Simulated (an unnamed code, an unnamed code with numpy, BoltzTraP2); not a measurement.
Entries from a set of simulations; values are calculated unless marked as measured.

```
! title: SrCl2: polar coupling, polarons and model mobilities
! method: DFT LDA, scalar-relativistic, plane waves, PAW
! program: the unnamed code and the unnamed code with numpy post-processing
! settings of one run: cutoff 420 eV, 6×6×6 k-mesh, fixed occupations
! cost: 3 runs, 41 s in all on 2 threads of Arm Neoverse N1, shared host (the runs of this entry)
! notes: The continuum model cannot tell whether a carrier traps itself on a few atoms, as holes do in many halides and oxides. These are closed-form models on parabolic, isotropic bands, good for trends. They leave out intervalley, optical deformation and piezoelectric scattering, so where polar coupling is weak the mobilities can be several times too high, for holes up to ten times. The order of the valleys is fragile: by their volume potentials in LDA the Γ valley drops below the X valley at a volume change of about +1.5 %, while the starting entry lies at +8.0 %, beyond that point. Semilocal functionals usually give gaps that are too small, and light masses that are too light along with them. [rest of the remark cut]
! electron polaron: α = 3.24, binding 100 meV, Hellwarth mobility (polar modes) 8.77 cm²/Vs at 300 K
! hole polaron: α = 5.05, binding 162 meV, Hellwarth mobility (polar modes) 2.49 cm²/Vs at 300 K
CELL_PARAMETERS angstrom
0.00000 3.40017 3.40017
3.40017 0.00000 3.40017
3.40017 3.40017 0.00000
ATOMIC_POSITIONS crystal
Sr 0.00000 0.00000 0.00000
Cl 0.25000 0.25000 0.25000
Cl 0.75000 0.75000 0.75000
```

[Launcher and loader lines and one remark on files are left out of these logs.]

[Logs are printed without paths, hosts, clocks, repeated set-up lines and the standing remarks that a program may print on its own settings, such as how far it seeks lower states.]

[Hosts, paths, dates, database ids (printed as entryN), source tags and the programs' standing remarks are cut or masked in the printed files.]
